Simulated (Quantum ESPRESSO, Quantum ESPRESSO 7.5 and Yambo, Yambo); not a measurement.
## Quasiparticle gap of WSeS (2H monolayer (Janus)) in Yambo

How does a plane-wave GW calculation on WSeS (2H monolayer (Janus)) run from the first input to the gap?

Program: Quantum ESPRESSO 7.5 and Yambo 5.3.0. Level of theory: PBE and many-body steps on it, plane waves. Results are calculated unless marked as measured.

**What was measured.**

- Gap 1.84 eV: optical gap, neutral exciton emission from PL; photoluminescence; 300 K; monolayer (non-encapsulated monolayer on SiO2/Si) (“The Defects Genome of 2D Janus Transition Metal Dichalcogenides”, 2024, arxiv:2403.06165).

### Step 1. The starting structure

The cell holds 3 atoms: 1 W, 1 S and 1 Se. Cell: a = 3.253 Å, b = 3.253 Å, c = 16.000 Å, α = 90.0°, β = 90.0°, γ = 120.0°. Vacuum lies along c.

Structure file:

```cif
data_structure
_symmetry_space_group_name_H-M 'P 1'
_symmetry_Int_Tables_number 1
_cell_length_a 3.2527
_cell_length_b 3.2527
_cell_length_c 16.0000
_cell_angle_alpha 90.000
_cell_angle_beta 90.000
_cell_angle_gamma 120.000
_cell_volume 146.60
loop_
_atom_site_label
_atom_site_type_symbol
_atom_site_fract_x
_atom_site_fract_y
_atom_site_fract_z
_atom_site_occupancy
W1 W 0.33333 0.66667 0.50369 1
S2 S 0.66667 0.33333 0.59974 1
Se3 Se 0.66667 0.33333 0.39657 1
```

The structure was relaxed with PBE. The runs that relaxed it are not among those shown.

### Step 2. Ground state

This step: Quantum ESPRESSO 7.5; DFT, PBE with spin-orbit coupling, plane waves, norm-conserving pseudopotentials.

The ground-state density comes first.

File pw.in:

```
&control
  calculation = 'scf'
  prefix = 'x'
  outdir = 'o'
  pseudo_dir = 'pseudo'
/
&system
  ibrav = 0
  nat = 3
  ntyp = 3
  ecutwfc = 104.0
  nbnd = 54
  force_symmorphic = .true.
  noncolin = .true.
  lspinorb = .true.
/
&electrons
  conv_thr = 1e-10
  electron_maxstep = 80
  mixing_beta = 0.5
/
ATOMIC_SPECIES
  W 183.84 W.upf
  S 32.06 S.upf
  Se 78.971 Se.upf
CELL_PARAMETERS angstrom
  3.2527335269 -0.0000000002 0.0000000000
  -1.6263667633 2.8169498662 0.0000000000
  0.0000000000 0.0000000000 16.0000000000
ATOMIC_POSITIONS crystal
  W 0.3333333333 0.6666666667 0.5036869203
  S 0.6666666667 0.3333333333 0.5997416286
  Se 0.6666666667 0.3333333333 0.3965714510
K_POINTS automatic
  12 12 1 0 0 0
```

Run with:

```bash
OMP_NUM_THREADS=1 mpirun -n 4 pw.x -nk 4 -in pw.in > pw.out
```

The program printed:

```text
Program PWSCF v.7.5 starts

     This program is part of the open-source Quantum ESPRESSO suite
     for quantum simulation of materials; please cite
         "P. Giannozzi et al., J. Phys.:Condens. Matter 21 395502 (2009);
         "P. Giannozzi et al., J. Phys.:Condens. Matter 29 465901 (2017);
         "P. Giannozzi et al., J. Chem. Phys. 152 154105 (2020);
     in publications or presentations arising from this work. More details at
     Message from routine setup:
     using ibrav=0 with symmetry is DISCOURAGED, use correct ibrav instead

     G-vector sticks info

     bravais-lattice index     =            0
     lattice parameter (alat)  =       6.1468  a.u.
     unit-cell volume          =     989.3369 (a.u.)^3
     number of atoms/cell      =            3
     number of atomic types    =            3
     number of electrons       =        44.00
     number of Kohn-Sham states=           54
     kinetic-energy cutoff     =     104.0000  Ry
     charge density cutoff     =     416.0000  Ry
     scf convergence threshold =      1.0E-10
     mixing beta               =       0.5000
     number of iterations used =            8  plain     mixing
     Exchange-correlation= PBE
                           (   1   4   3   4   0   0   0)
     Non magnetic calculation with spin-orbit

     celldm(1)=   6.146776  celldm(2)=   0.000000  celldm(3)=   0.000000
     celldm(4)=   0.000000  celldm(5)=   0.000000  celldm(6)=   0.000000

     crystal axes: (cart. coord. in units of alat)
               a(1) = (   1.000000  -0.000000   0.000000 )
               a(2) = (  -0.500000   0.866025   0.000000 )
               a(3) = (   0.000000   0.000000   4.918940 )

     reciprocal axes: (cart. coord. in units 2 pi/alat)
               b(1) = (  1.000000  0.577350 -0.000000 )
               b(2) = (  0.000000  1.154701 -0.000000 )
               b(3) = ( -0.000000 -0.000000  0.203296 )
     Pseudo is Norm-conserving + core correction, Zval = 14.0
     Generated using ONCVPSP code by D. R. Hamann
     Using radial grid of 1396 points, 14 beta functions with:
     Pseudo is Norm-conserving + core correction, Zval =  6.0
     Generated using ONCVPSP code by D. R. Hamann
     Using radial grid of 1146 points, 10 beta functions with:
     Pseudo is Norm-conserving + core correction, Zval = 24.0
     Generated using ONCVPSP code by D. R. Hamann
     Using radial grid of 1214 points, 10 beta functions with:
     W                14.00   183.84000     W ( 1.00)
     S                 6.00    32.06000     S ( 1.00)
     Se               24.00    78.97100     Se( 1.00)

      6 Sym. Ops. (no inversion) found

   Cartesian axes

     site n.     atom                  positions (alat units)
         1        W      tau(   1) = (  -0.0000000   0.5773503   2.4776056  )
         2        S      tau(   2) = (   0.5000000   0.2886751   2.9500929  )
         3        Se     tau(   3) = (   0.5000000   0.2886751   1.9507110  )

     number of k points=    19
                       cart. coord. in units 2pi/alat
        k(    1) = (   0.0000000   0.0000000   0.0000000), wk =   0.0069444
        k(    2) = (   0.0000000   0.0962250   0.0000000), wk =   0.0416667
        k(    3) = (   0.0000000   0.1924501   0.0000000), wk =   0.0416667
        k(    4) = (   0.0000000   0.2886751   0.0000000), wk =   0.0416667
        k(    5) = (   0.0000000   0.3849002   0.0000000), wk =   0.0416667
        k(    6) = (   0.0000000   0.4811252   0.0000000), wk =   0.0416667
        k(    7) = (  -0.0000000  -0.5773503   0.0000000), wk =   0.0208333
        k(    8) = (   0.0833333   0.1443376   0.0000000), wk =   0.0416667
        k(    9) = (   0.0833333   0.2405626   0.0000000), wk =   0.0833333
        k(   10) = (   0.0833333   0.3367877   0.0000000), wk =   0.0833333
     [... 7 further rows ...]
        k(   18) = (   0.2500000   0.5292377   0.0000000), wk =   0.0833333
        k(   19) = (   0.3333333   0.5773503   0.0000000), wk =   0.0138889

     Dense  grid:   141497 G-vectors     FFT dimensions: (  40,  40, 200)

     Initial potential from superposition of free atoms

     starting charge      43.9994, renormalised to      44.0000
     Starting wfcs are   54 randomized atomic wfcs

     per-process dynamical memory:   343.6 Mb

     Self-consistent Calculation

     iteration #  1     ecut=   104.00 Ry     beta= 0.50

     Threshold (ethr) on eigenvalues was too large:
     Diagonalizing with lowered threshold

     total energy              =    -850.62820329 Ry
     estimated scf accuracy    <       0.09918226 Ry

     iteration #  2     ecut=   104.00 Ry     beta= 0.50

     total energy              =    -850.61401401 Ry
     estimated scf accuracy    <       0.19778010 Ry

     iteration #  3     ecut=   104.00 Ry     beta= 0.50

     total energy              =    -850.64883968 Ry
     estimated scf accuracy    <       0.05371120 Ry

     iteration #  4     ecut=   104.00 Ry     beta= 0.50

     total energy              =    -850.65414761 Ry
     estimated scf accuracy    <       0.00131929 Ry

     iteration #  5     ecut=   104.00 Ry     beta= 0.50

     total energy              =    -850.65426335 Ry
     estimated scf accuracy    <       0.00276128 Ry

     iteration #  6     ecut=   104.00 Ry     beta= 0.50

     total energy              =    -850.65456922 Ry
     estimated scf accuracy    <       0.00008148 Ry

     iteration #  7     ecut=   104.00 Ry     beta= 0.50

     total energy              =    -850.65458483 Ry
     estimated scf accuracy    <       0.00000518 Ry

     iteration #  8     ecut=   104.00 Ry     beta= 0.50

     total energy              =    -850.65458561 Ry
     estimated scf accuracy    <       0.00000079 Ry

     iteration #  9     ecut=   104.00 Ry     beta= 0.50

     total energy              =    -850.65458577 Ry
     estimated scf accuracy    <       0.00000002 Ry

     iteration # 10     ecut=   104.00 Ry     beta= 0.50

     total energy              =    -850.65458577 Ry
     estimated scf accuracy    <          9.3E-09 Ry

     iteration # 11     ecut=   104.00 Ry     beta= 0.50

     total energy              =    -850.65458578 Ry
     estimated scf accuracy    <          3.5E-10 Ry

     iteration # 12     ecut=   104.00 Ry     beta= 0.50

     End of self-consistent calculation

          k = 0.0000 0.0000 0.0000 ( 17583 PWs)   bands (ev):

  -206.2445-206.2445-149.7234-149.7234-143.8667-143.8667-143.8378-143.8378
   -72.2893 -72.2893 -46.5271 -46.5271 -46.4924 -46.4924 -45.6415 -45.6415
   -45.6111 -45.6111 -45.5960 -45.5960 -43.6720 -43.6720 -33.9391 -33.9391
   -33.8140 -33.8140 -13.1926 -13.1926 -11.7124 -11.7124  -4.6505  -4.6505
    -1.2757  -1.2757  -1.0691  -1.0691  -0.6893  -0.6893   0.1398   0.1398
     0.3908   0.3908   1.5092   1.5092   4.3392   4.3392   4.4346   4.4346
     4.6643   4.6643   4.8139   4.8139   5.8087   5.8087

          k = 0.0000 0.0962 0.0000 ( 17633 PWs)   bands (ev):

  -206.2445-206.2445-149.7234-149.7234-143.8667-143.8667-143.8378-143.8378
   -72.2885 -72.2885 -46.5270 -46.5270 -46.4924 -46.4923 -45.6415 -45.6411
   -45.6112 -45.6112 -45.5962 -45.5956 -43.6756 -43.6746 -33.9412 -33.9408
   -33.8283 -33.8282 -13.0914 -13.0807 -11.6760 -11.6531  -4.5252  -4.5129
    -1.5147  -1.5131  -1.1117  -1.0527  -0.9324  -0.7403  -0.0306   0.0956
     0.3025   0.3544   1.4364   1.4748   4.1576   4.1826   4.3390   4.3490
     4.4904   4.5377   4.7504   4.7896   6.0383   6.0461

          k = 0.0000 0.1925 0.0000 ( 17645 PWs)   bands (ev):

  -206.2445-206.2445-149.7234-149.7234-143.8667-143.8667-143.8378-143.8378
   -72.2862 -72.2862 -46.5267 -46.5267 -46.4923 -46.4922 -45.6411 -45.6404
   -45.6116 -45.6116 -45.5962 -45.5953 -43.6846 -43.6829 -33.9504 -33.9495
   -33.8634 -33.8631 -12.7915 -12.7709 -11.5496 -11.5079  -4.1699  -4.1477
    -2.1852  -2.1682  -1.4296  -1.3443  -0.9499  -0.9139  -0.2221  -0.1863
     0.1286   0.1957   1.1937   1.2283   3.6418   3.7655   4.1311   4.2480
     4.3569   4.3989   5.1329   5.1374   6.4713   6.4771

          k = 0.0000 0.2887 0.0000 ( 17667 PWs)   bands (ev):

     [... further k-points ...]

     highest occupied, lowest unoccupied level (ev):     1.7649    3.1936

!    total energy              =    -850.65458578 Ry
     estimated scf accuracy    <          1.2E-11 Ry

     The total energy is the sum of the following terms:
     one-electron contribution =   -2606.64073169 Ry
     hartree contribution      =    1271.32395494 Ry
     xc contribution           =     -97.30289784 Ry
     ewald contribution        =     581.96508882 Ry

     convergence has been achieved in  12 iterations

     XML data file, charge density, pseudopotentials, collected wavefunctions

=------------------------------------------------------------------------------=
   JOB DONE.
=------------------------------------------------------------------------------=
```

Wall time 4.5 min (4 MPI ranks of Arm Neoverse V1, shared host); peak memory 2.2 GiB; 18 min of CPU time.

Numbers from this step:

```yaml
total_energy: -11573.7452 eV
gap: 1.429 eV
k_of_the_valence_top: 0.3333, 0.3333, 0
k_of_the_conduction_bottom: 0.3333, 0.3333, 0
least_direct_gap: 1.429 eV
```

The gap is direct, at (0.333, 0.333, 0.000).

### Step 3. Bands along the symmetry lines

The cheap functional maps the bands first; the places of the edges decide which points the dearer methods must see.

File pw.in:

```
&control
  calculation = 'bands'
  prefix = 'x'
  outdir = 'o'
  pseudo_dir = 'pseudo'
/
&system
  ibrav = 0
  nat = 3
  ntyp = 3
  ecutwfc = 104.0
  nbnd = 56
  force_symmorphic = .true.
  noncolin = .true.
  lspinorb = .true.
/
&electrons
  conv_thr = 1e-9
  electron_maxstep = 80
  diago_full_acc = .true.
  diago_thr_init = 5e-6
/
ATOMIC_SPECIES
  W 183.84 W.upf
  S 32.06 S.upf
  Se 78.971 Se.upf
CELL_PARAMETERS angstrom
  3.2527335269 -0.0000000002 0.0000000000
  -1.6263667633 2.8169498662 0.0000000000
  0.0000000000 0.0000000000 16.0000000000
ATOMIC_POSITIONS crystal
  W 0.3333333333 0.6666666667 0.5036869203
  S 0.6666666667 0.3333333333 0.5997416286
  Se 0.6666666667 0.3333333333 0.3965714510
K_POINTS crystal
  25
  0.00000000 0.00000000 0.00000000 1
  0.06250000 0.00000000 0.00000000 1
  0.12500000 0.00000000 0.00000000 1
  0.18750000 0.00000000 0.00000000 1
  0.25000000 0.00000000 0.00000000 1
  0.31250000 0.00000000 0.00000000 1
  0.37500000 0.00000000 0.00000000 1
  0.43750000 0.00000000 0.00000000 1
  0.50000000 0.00000000 0.00000000 1
  0.47916667 0.04166667 0.00000000 1
  0.45833333 0.08333333 0.00000000 1
  0.43750000 0.12500000 0.00000000 1
  0.41666666 0.16666666 0.00000000 1
  0.39583333 0.20833333 0.00000000 1
  0.37500000 0.25000000 0.00000000 1
  0.35416666 0.29166666 0.00000000 1
  0.33333333 0.33333333 0.00000000 1
  0.29166666 0.29166666 0.00000000 1
  0.25000000 0.25000000 0.00000000 1
  0.20833333 0.20833333 0.00000000 1
  0.16666666 0.16666666 0.00000000 1
  0.12500000 0.12500000 0.00000000 1
  0.08333333 0.08333333 0.00000000 1
  0.04166667 0.04166667 0.00000000 1
  0.00000000 0.00000000 0.00000000 1
```

The program printed:

```text
[banner, memory and clock lines left out]
Program PWSCF v.7.5 starts

     Atomic positions and unit cell read from directory:
     o/x.save/

     Message from routine setup:
     using ibrav=0 with symmetry is DISCOURAGED, use correct ibrav instead

     G-vector sticks info

     bravais-lattice index     =            0
     lattice parameter (alat)  =       6.1468  a.u.
     unit-cell volume          =     989.3369 (a.u.)^3
     number of atoms/cell      =            3
     number of atomic types    =            3
     number of electrons       =        44.00
     number of Kohn-Sham states=           56
     kinetic-energy cutoff     =     104.0000  Ry
     charge density cutoff     =     416.0000  Ry
     Exchange-correlation= PBE
                           (   1   4   3   4   0   0   0)
     Non magnetic calculation with spin-orbit

     celldm(1)=   6.146776  celldm(2)=   0.000000  celldm(3)=   0.000000
     celldm(4)=   0.000000  celldm(5)=   0.000000  celldm(6)=   0.000000

     crystal axes: (cart. coord. in units of alat)
               a(1) = (   1.000000  -0.000000   0.000000 )
               a(2) = (  -0.500000   0.866025   0.000000 )
               a(3) = (   0.000000   0.000000   4.918940 )

     reciprocal axes: (cart. coord. in units 2 pi/alat)
               b(1) = (  1.000000  0.577350 -0.000000 )
               b(2) = (  0.000000  1.154701 -0.000000 )
               b(3) = ( -0.000000 -0.000000  0.203296 )
     Pseudo is Norm-conserving + core correction, Zval = 14.0
     Generated using ONCVPSP code by D. R. Hamann
     Using radial grid of 1396 points, 14 beta functions with:
     Pseudo is Norm-conserving + core correction, Zval =  6.0
     Generated using ONCVPSP code by D. R. Hamann
     Using radial grid of 1146 points, 10 beta functions with:
     Pseudo is Norm-conserving + core correction, Zval = 24.0
     Generated using ONCVPSP code by D. R. Hamann
     Using radial grid of 1214 points, 10 beta functions with:
     W                14.00   183.84000     W ( 1.00)
     S                 6.00    32.06000     S ( 1.00)
     Se               24.00    78.97100     Se( 1.00)

      6 Sym. Ops. (no inversion) found

   Cartesian axes

     site n.     atom                  positions (alat units)
         1        W      tau(   1) = (  -0.0000000   0.5773503   2.4776056  )
         2        S      tau(   2) = (   0.5000000   0.2886751   2.9500929  )
         3        Se     tau(   3) = (   0.5000000   0.2886751   1.9507110  )

     number of k points=    25
                       cart. coord. in units 2pi/alat
        k(    1) = (   0.0000000   0.0000000   0.0000000), wk =   0.0400000
        k(    2) = (   0.0625000   0.0360844   0.0000000), wk =   0.0400000
        k(    3) = (   0.1250000   0.0721688   0.0000000), wk =   0.0400000
[...]
[... 13 further rows ...]
        k(   24) = (   0.0416667   0.0721688   0.0000000), wk =   0.0400000
        k(   25) = (   0.0000000   0.0000000   0.0000000), wk =   0.0400000

     Dense  grid:   141497 G-vectors     FFT dimensions: (  40,  40, 200)

     The potential is recalculated from file :
     o/x.save/charge-density

     Starting wfcs are   54 randomized atomic wfcs +    2 random wfcs

     Band Structure Calculation

     End of band structure calculation

          k = 0.0000 0.0000 0.0000 ( 17583 PWs)   bands (ev):

  -206.2446-206.2446-149.7235-149.7235-143.8667-143.8667-143.8379-143.8379
   -72.2893 -72.2893 -46.5271 -46.5271 -46.4924 -46.4924 -45.6415 -45.6415
   -45.6111 -45.6111 -45.5960 -45.5960 -43.6720 -43.6720 -33.9391 -33.9391
   -33.8140 -33.8140 -13.1926 -13.1926 -11.7124 -11.7124  -4.6505  -4.6505
[...]
k = 0.0625 0.0361 0.0000 ( 17637 PWs)   bands (ev):

  -206.2446-206.2446-149.7235-149.7235-143.8667-143.8667-143.8379-143.8379
[...]
k = 0.1250 0.0722 0.0000 ( 17649 PWs)   bands (ev):

  -206.2446-206.2446-149.7235-149.7235-143.8667-143.8667-143.8379-143.8379
[...]
k = 0.0417 0.0722 0.0000 ( 17640 PWs)   bands (ev):

  -206.2446-206.2446-149.7235-149.7235-143.8667-143.8667-143.8379-143.8379
[...]
k = 0.0000 0.0000 0.0000 ( 17583 PWs)   bands (ev):

  -206.2446-206.2446-149.7235-149.7235-143.8667-143.8667-143.8379-143.8379
[...]
0.3908   0.3908   1.5092   1.5092   4.3392   4.3392   4.4346   4.4346
     4.6643   4.6643   4.8138   4.8138   5.8086   5.8086   6.6189   6.6189

     XML data file, pseudopotentials, collected wavefunctions
```

It took 97 s on 4 MPI ranks; peak memory 1.2 GiB; 6.4 min of CPU time.

Numbers from this step:

```yaml
gap: 1.429 eV
k_of_the_valence_top: 0.3333, 0.3333, 0
k_of_the_conduction_bottom: 0.3333, 0.3333, 0
least_direct_gap: 1.429 eV
```

The gap is 1.429 eV, as in the run before at this level.

The electronic bands at the labelled points (eV, zero at the top of the highest filled band):

```
  point  band 41  band 42  band 43  band 44  band 45  band 46  band 47  band 48
      Γ    -1.37    -1.37    -0.26    -0.26     2.57     2.57     2.67     2.67
halfway    -1.78    -1.73    -1.01    -0.99     1.71     1.90     2.25     2.28
      M    -1.35    -1.35    -1.03    -1.03     2.29     2.29     2.78     2.78
halfway    -2.36    -2.34    -0.76    -0.42     1.97     2.16     2.75     3.18
      K    -2.59    -2.52    -0.44     0.00     1.43     1.46     2.86     2.86
halfway    -1.73    -1.57    -1.03    -0.81     1.48     1.67     2.28     2.41
      Γ    -1.37    -1.37    -0.26    -0.26     2.57     2.57     2.67     2.67
```

(Continued in part 2 of 3.)

[Paths, hosts, dates, memory and timing lines, banners, echoed tables and standing remarks are left out of the program output.]

[Logs are printed without paths, hosts, clocks, repeated set-up lines and the standing remarks that a program may print on its own settings, such as how far it seeks lower states.]

[Runs of the session that timed out or met a known fault of the program may be left out.]

[Hosts, paths, dates, database ids (printed as entryN), source tags and the programs' standing remarks are cut or masked in the printed files.]
